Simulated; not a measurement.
## Li_i (4-fold void) in Li5SbO5 (C2/m): charge-transition levels and formation energies

Wanted: the transition levels of a self-interstitial in Li5SbO5 (C2/m), from a cell of 88 host atoms with 1 Li put in.

Method: place-levels on PBEsol runs: charge-transition levels and formation energies with image-charge correction and potential alignment at the atomic sites.

## 1. The starting structure

The cell holds 89 atoms: 41 Li, 8 Sb and 40 O. Its edges and angles: a = 10.478 Å, b = 10.478 Å, c = 11.601 Å, α = 107.4°, β = 107.4°, γ = 45.2°. It derives from Li5SbO5 (space group C2/m). Nearest the centre at fractional (0.243, 0.243, 0.294): Li89 at 0.00 Å, Li1 at 2.08 Å, Li3 at 2.08 Å, Li24 at 2.09 Å, Li46 at 2.09 Å, O19 at 2.35 Å, Li4 at 2.59 Å, O53 at 2.60 Å.

Known beforehand: the electronic dielectric constant, (3.28, 3.42, 3.24), and the static one, principal values (10.17, 11.71, 14.19), from a response run on this crystal (DFPT, PBEsol) at that run's own cell.

The cell's shortest repeat is 8.1 Å.

## 2. Charge states

A transition level is the Fermi level at which two charge states cost the same, so each charge needs its own total energy, at its own relaxed structure.

Each atom starts 0.05 Å or so off its site in a random direction: a symmetric start keeps its symmetry, and would miss off-centre moves and Jahn–Teller distortions. Forces are taken at one point at (¼, ¼, ¼). The cell holds 1 electron more than the neutral one, with a uniform background that keeps it neutral on the whole.

The sampling was tested on the host first: at the k-points planned (1x1x1 shifted 0.25 0.25 0.25) its energy lies -0.001 eV an atom from the dense-mesh value, under the bound of 0.02 eV set for this test; that bounds the host's error, not the defect's.

One state's input; the others differ in charge, spin, start and seed, and in occupations where the table says so.

Contents of qm1.relax/input.yaml:

```yaml
crystal:
  lattice:
    - [9.67252098, -4.02857631, -0.00426999]
    - [9.67252098, 4.02857631, -0.00426999]
    - [-3.76185093, 0.0, 10.97365032]
  atoms:
    - { symbol: Li, position: [0.14416166, 0.14416166, 0.32854629] }
    - { symbol: Li, position: [0.0, 0.0, 0.25] }
    - { symbol: Li, position: [0.34427385, 0.34427385, 0.43001391] }
    - { symbol: Li, position: [0.15572615, 0.15572615, 0.06998609] }
    - { symbol: Li, position: [0.35583834, 0.35583834, 0.17145371] }
[... 4 atom lines left out ...]
    - { symbol: O, position: [0.07895528, 0.07895528, 0.15926924] }
[... 8 atom lines left out ...]
    - { symbol: O, position: [0.25, 0.25, 0.5] }
[... 4 atom lines left out ...]
    - { symbol: Li, position: [0.0, 0.5, 0.25] }
[... 2 atom lines left out ...]
    - { symbol: Li, position: [0.35583834, 0.85583834, 0.17145371] }
[... 1 atom line left out ...]
    - { symbol: O, position: [0.07251339, 0.57251339, 0.41288109] }
[... 1 atom line left out ...]
    - { symbol: O, position: [0.42104472, 0.92104472, 0.34073076] }
    - { symbol: O, position: [0.07895528, 0.57895528, 0.15926924] }
    - { symbol: O, position: [0.42748661, 0.92748661, 0.08711891] }
[... 5 atom lines left out ...]
    - { symbol: Sb, position: [0.0, 0.5, 0.5] }
[... 6 atom lines left out ...]
    - { symbol: Li, position: [0.5, 0.0, 0.25] }
[... 2 atom lines left out ...]
    - { symbol: Li, position: [0.85583834, 0.35583834, 0.17145371] }
[... 1 atom line left out ...]
    - { symbol: O, position: [0.57251339, 0.07251339, 0.41288109] }
[... 1 atom line left out ...]
    - { symbol: O, position: [0.92104472, 0.42104472, 0.34073076] }
[... 1 atom line left out ...]
    - { symbol: O, position: [0.92748661, 0.42748661, 0.08711891] }
[... 5 atom lines left out ...]
    - { symbol: Sb, position: [0.5, 0.0, 0.5] }
[... 27 atom lines left out ...]
    - { symbol: Li, position: [0.242796, 0.242796, 0.293623] }
  host:
    repeats: [2, 2, 2]
    atoms:
      - { symbol: Li, position: [0.28832333, 0.28832333, 0.65709259] }
      - { symbol: Li, position: [0.0, 0.0, 0.5] }
      # ... 9 more atoms of the perfect host
total_charge: -1
basis:
  ecutwfc: 420
  xc_grid: 2
hamiltonian:
  xc: pbesol
kpoints:
  mp_grid: { grid: [1, 1, 1], shift: [0.25, 0.25, 0.25] }
scf:
  occupations: { method: fixed }
  max_iter: 100
output:
  forces: true
  charged_corrections:
    epsilon: [3.28, 3.42, 3.24]
    static_epsilon: [[14.06, 0.0, 0.71], [0.0, 11.71, 0.0], [0.71, 0.0, 10.3]]
    defect_position: [0.242796, 0.242796, 0.293623]
relax:
  f_tol: 0.02
  max_steps: 80
  random_displacement: { amplitude: 0.05, seed: 9431 }
checkpoint:
  write: "../qm1.relax.run"
  compress: false
  write_wavefunctions: true
  write_every: 100000
```

Command:

```console
> dft run input.yaml --threads 4 --pin off --max-ram 7536MiB --backend cpu --events-out ev --progress --plain --runs-dir out
```

The relaxed structure is kept and the sampling changed to a 2×2×2 shifted mesh.

The run of this state that the levels use, under PBEsol:

Contents of qm1.point/input.yaml:

```yaml
crystal:
  checkpoint: "../qm1.relax.run"
  host: checkpoint
total_charge: -1
basis:
  ecutwfc: 420
  xc_grid: 2
hamiltonian:
  xc: pbesol
kpoints:
  mp_grid: { grid: [2, 2, 2], shift: [0.5, 0.5, 0.5] }
scf:
  occupations: { method: fermi_dirac, width: 0.01 }
  max_iter: 100
output:
  forces: true
  eigenvalues: true
  charged_corrections:
    epsilon: [3.28, 3.42, 3.24]
    static_epsilon: [[14.06, 0.0, 0.71], [0.0, 11.71, 0.0], [0.71, 0.0, 10.3]]
    defect_position: [0.242796, 0.242796, 0.293623]
  eigenstates: { localisation: true }
  populations: true
  band_densities: [{ bands: [v1, v1] }, { bands: [c1, c1] }]
  write_density: true
  write_potential: true
  volumetric_format: npy
  elf: true
checkpoint:
  read: "../qm1.relax.run"
  write: "../qm1.point.run"
  compress: false
  write_wavefunctions: false
  write_every: 100000
```

Relaxations under PBEsol at one point at (¼, ¼, ¼); times on 4 threads of Arm Neoverse V1, shared host:

```
charge  moment (μB)  occupations    outcome  steps  largest displacement against the far atoms (Å)     time
    −1            0        fixed  converged     30                                            1.41  7.8 min
     0            1        fixed  converged     14                                            0.74  7.6 min
    +1            0        fixed  converged     11                                            0.71  3.1 min
```

Single points under PBEsol at a 2×2×2 shifted mesh; times on 4 threads of Arm Neoverse V1, shared host:

```
charge  moment (μB)  occupations    outcome     time
    −1            0  fermi-dirac  converged  2.7 min
     0            1  fermi-dirac  converged    6 min
    +1            0  fermi-dirac  converged  2.4 min
```

Distances (Å) from Li89 to the nearest atoms after relaxation with PBEsol:

```
charge  moment (μB)      1.      2.      3.       4.       5.       6.
    −1            0  O 1.95  O 2.02  O 2.08  Li 2.16   O 2.18  Li 2.24
     0            1  O 1.96  O 2.04  O 2.06  Li 2.09   O 2.26  Li 2.27
    +1            0  O 1.96  O 2.03  O 2.05  Li 2.06  Li 2.29   O 2.46
```

## 3. place-levels, PBEsol

A charged cell interacts with its images and the background, and its potential has another zero than the host's. place-levels removes the first by a point-charge model, screened by the static dielectric constant since the ions have relaxed around the charge, and the second by comparing potentials at atoms far from the defect.

The host is a run of the defect-free crystal in the same cutoffs, grids and k-points, so that basis and sampling errors cancel in part in the differences. The host is run in a cell of 11 atoms on a matching mesh. Its band edges are searched through the zone by a band path, so the gap is smaller than, or equal to, that on the mesh. Chemical potentials are energies per atom of Li (bcc), run with the same functional and cutoff.

Contents of levels.point.yaml:

```yaml
host:
  run: host.point.run
states: [qm1.point.run, q0_M1.point.run, qp1.point.run]
geometry_from:
  qm1.point.run: qm1.relax.run
  q0_M1.point.run: q0_M1.relax.run
  qp1.point.run: qp1.relax.run
  host.point.run: host.relax.run
chemical_potentials:
  Li:
    energy: -202.99658
    dataset: "<sha256 of the dataset>"
epsilon: [3.28, 3.42, 3.24]
static_epsilon:
  - [14.06, 0.0, 0.71]
  - [0.0, 11.71, 0.0]
  - [0.71, 0.0, 10.3]
vertical:
  - { from: qm1.point.run, to: qm1.point_neutral.run }
  - { from: qp1.point.run, to: qp1.point_neutral.run }
```

Command:

```console
> dft place-levels levels.point.yaml -- --threads 4 --pin off --max-ram 7536MiB
```

Numbers of over 12 decimals in the logs are rounded to 6 here.

What it wrote:

```text
[... repeated set-up lines and file paths are left out, and long positions are rounded to six places ...]
(+1/0) 3.287 eV above the valence edge (+3.421 eV without the band-filling correction), in the conduction band; not on the lower envelope
(0/-1) 2.893 eV above the valence edge (+2.760 eV without the band-filling correction), 0.232 eV under the conduction edge; not on the lower envelope
(+1/-1) 3.090 eV above the valence edge, 0.035 eV under the conduction edge: charges between them are lowest nowhere
formation energy of charge +1: -1.973 eV with the Fermi level at the valence edge
formation energy of charge 0: +1.314 eV with the Fermi level at the valence edge
formation energy of charge -1: +4.207 eV with the Fermi level at the valence edge
vertical -1 to 0: no energy, since no alignment is typed
  the change from vertical[0].from (qm1.point.run) to vertical[0].to (qm1.point_neutral.run): by its potential at epsilon [3.28, 3.42, 3.24] it stands at 0.953 0.550 0.506, with an rms radius of about 1.9 Å (1.1 1.1 1.1 Å across the planes of the cell's [...]
vertical +1 to 0: no energy, since no alignment is typed
  the change from vertical[1].from (qp1.point.run) to vertical[1].to (qp1.point_neutral.run): by its potential at epsilon [3.28, 3.42, 3.24] it stands at 0.494 0.482 0.465, with an rms radius of about 6.0 Å (3.4 3.5 3.5 Å across the planes of the cell's [...]
  edges by pbesol, gap 3.125 eV; the host is sampled to repeats of 16.11 Å
  the defect's cells are sampled to repeats of 16.11 Å, like sampling
  charge +1: -82094.9443 eV with its correction of +0.234 eV, at epsilon [[14.06, 0, 0.71], [0, 11.71, 0], [0.71, 0, 10.3]], aligned at sites: +0.0595 eV, mean over 61 atomic sites at or beyond 4.03 Å from the defect at [0.2428, 0.2428, 0.2936], with [...]
  charge 0: +0.000 eV for its dipole among its images, +0.180 omitted
  states[1] (q0_M1.point.run): levels filled in part (TS 0.005 eV): its energy is of no whole electron's
  charge -1: -82078.7459 eV with its correction of +0.097 eV, at epsilon [[14.06, 0, 0.71], [0, 11.71, 0], [0.71, 0, 10.3]], aligned at sites: +0.0767 eV, mean over 60 atomic sites at or beyond 4.03 Å from the defect at [0.2428, 0.2428, 0.2936], with [...]
  of states[2] (qp1.point.run): it parts from the run at its places by a charge that spreads by about 3.5 Å along one vector (1.3 Å or more is wide), by its potential at epsilon [3.28, 3.42, 3.24], taken for that of held ions (one typed too small widens it), [...]
  of states[1] (q0_M1.point.run): a band-filling correction moves a carrier to the host's band edge, which changes its energy by -0.133 eV; [...]
  of states[0] (qm1.point.run): the far atoms show a dipole or second moment of the defect's charge, for which the correction takes or leaves out 1.057 eV: further moments aren't read, and the relaxed atoms' own pattern can pass for one, so compare a larger [...]
  of vertical[0].from (qm1.point.run): its displacements don't fall off away from the defect: farther atoms stand 0.09 Å off the host's places. [...]
  of vertical[0].to (qm1.point_neutral.run): its displacements don't fall off away from the defect: farther atoms stand 0.09 Å off the host's places. [...]
  of vertical[1].from (qp1.point.run): its displacements don't fall off away from the defect: farther atoms stand 0.049 Å off the host's places. [...]
  vertical[1].to (qp1.point_neutral.run): levels filled in part (TS 0.003 eV): its energy is of no whole electron's
  of vertical[1].to (qp1.point_neutral.run): its displacements don't fall off away from the defect: farther atoms stand 0.049 Å off the host's places. [...]
```

The job ended after 0.42 s (4 threads of Arm Neoverse V1, shared host).

Under PBEsol the gap is 3.13 eV, (+1/0) 3.29 (outside the gap) (with band filling), (0/−1) 2.89 (with band filling) eV; the steps are inverted, so the lowest state changes at (+1/−1) 3.09 eV.

Levels between the charges placed, in eV above the valence top:

```
        gap (eV)  (+1/0)  (0/−1)
PBEsol      3.13    3.29    2.89
```

Corrections by state:

```
charge  moment (μB)  image terms and alignment (eV)  band filling (eV)                                  ε used  over the lowest of its charge, as the program ranks them, band filling apart (eV)
    +1          0.0                           0.234                  -  principal values (10.17, 11.71, 14.19)                                                                              0.000
     0          1.0                           0.000             -0.133                                       -                                                                              0.000
    −1          0.0                           0.097                  -  principal values (10.17, 11.71, 14.19)                                                                              0.000
```

The charged structures listed were also run neutral, and place-levels reads from each pair, by the potential or the spins, how wide the charge is by which they differ; that can be the carrier of either run.

```
charge  rms radius (Å)  spread where it is widest against the cell (Å)  wide from (Å)  reading
    +1             6.0                                            3.51           1.28     wide
    −1             1.9                                            1.10           1.28   narrow
```

The neutral runs of these pairs need not share the spin of the lowest neutral state, and very wide values only mean spread over the cell.

From the program's caveats on the states, each cut to its opening words:

- charge +1: it parts from the run at its places by a charge that spreads by about 3.5 Å along one vector (1.3 Å or more is wide), by its potential at epsilon [3.28, 3.42, [...]
- charge +1: its alignment with the host at atomic sites is doubtful: the mean over the far sites moves by -0.0680 eV from their farther parts to their nearer, more than [...]
- charge +1: its displacements don't fall off away from the defect: farther atoms stand 0.049 Å off the host's places
- charge 0 (1 μB): a band-filling correction moves a carrier to the host's band edge, which changes its energy by -0.133 eV
- charge 0 (1 μB): its alignment with the host at atomic sites is doubtful: the mean over the far sites moves by -0.0742 eV from their farther parts to their nearer, more than [...]
- charge 0 (1 μB): the far atoms show a dipole or second moment of the defect's charge, for which the correction takes or leaves out 0.18 eV: further moments aren't read, and the [...]
- charge 0 (1 μB): its displacements don't fall off away from the defect: farther atoms stand 0.043 Å off the host's places
- charge 0 (1 μB): its moments are held at its close (magnetization.spin_locking), by a field of 0.268 eV a Bohr magneton, and its energy and levels are of the state that this [...]
- charge −1: the far atoms show a dipole or second moment of the defect's charge, for which the correction takes or leaves out 1.057 eV: further moments aren't read, and [...]
- charge −1: its displacements don't fall off away from the defect: farther atoms stand 0.09 Å off the host's places

Chemical potentials of the elements' reference phases, run alike. Formation energy by charge state (elemental references; gap 3.13 eV):

```
charge  at valence top (eV)  at conduction bottom (eV)  correction included (eV)
    +1                -1.97                       1.15                      0.23
     0                 1.31                       1.31                     -0.13
    −1                 4.21                       1.08                      0.10
```

```tsv
Fermi level (eV)	lowest formation energy (eV)
0.00	-1.97
0.28	-1.69
0.57	-1.41
0.85	-1.12
1.14	-0.84
1.42	-0.55
1.71	-0.27
1.99	0.02
2.27	0.30
2.56	0.58
2.84	0.87
3.13	1.08
```

## 4. Effect of the sampling

The relaxations' own energies give the levels at their sampling, for comparison.

Contents of levels.relax_mesh.yaml:

```yaml
host:
  run: host.relax.run
states: [qm1.relax.run, q0_M1.relax.run, qp1.relax.run]
chemical_potentials:
  Li:
    energy: -202.99658
    dataset: "<sha256 of the dataset>"
```

Command:

```console
> dft place-levels levels.relax_mesh.yaml -- --threads 4 --pin off --max-ram 7536MiB
```

What it wrote:

```text
(+1/0) 3.202 eV above the valence edge, in the conduction band; not on the lower envelope
(0/-1) 2.910 eV above the valence edge, 0.207 eV under the conduction edge; not on the lower envelope
[...]
formation energy of charge +1: -1.971 eV with the Fermi level at the valence edge
formation energy of charge 0: +1.232 eV with the Fermi level at the valence edge
formation energy of charge -1: +4.142 eV with the Fermi level at the valence edge
  edges by pbesol, gap 3.117 eV; the host is sampled to repeats of 8.06 Å
[... the lines on each state left out ...]
```

Run time: 0.15 s. Hardware: 4 threads.

Levels between neighbouring charges, in eV above the valence top:

```
                        gap (eV)  (+1/0)  (0/−1)
one point at (¼, ¼, ¼)      3.12    3.20    2.91
  a 2×2×2 shifted mesh      3.13    3.29    2.89
```

Going from one point at (¼, ¼, ¼) to a 2×2×2 shifted mesh moves formation energies against the elements by up to 0.08 eV; band-filling terms, which differ between samplings, are in these energies.

(Part 1 of 2 ends here.)

[Logs are printed without paths, hosts, clocks, repeated set-up lines and the standing remarks that a program may print on its own settings, such as how far it seeks lower states.]

[Hosts, paths, dates, database ids (printed as entryN), source tags and the programs' standing remarks are cut or masked in the printed files.]

[Where a table of states has a column of steps, it counts the stored structures, which are thinned; the runs took as many ionic steps or more.]

[A defect's name tells the site on which it was built; relaxed atoms can leave that site.]

[For some hosts the program warned that the k-mesh of the response run may be too coarse for force constants and the static dielectric constant; such warnings are not shown here.]
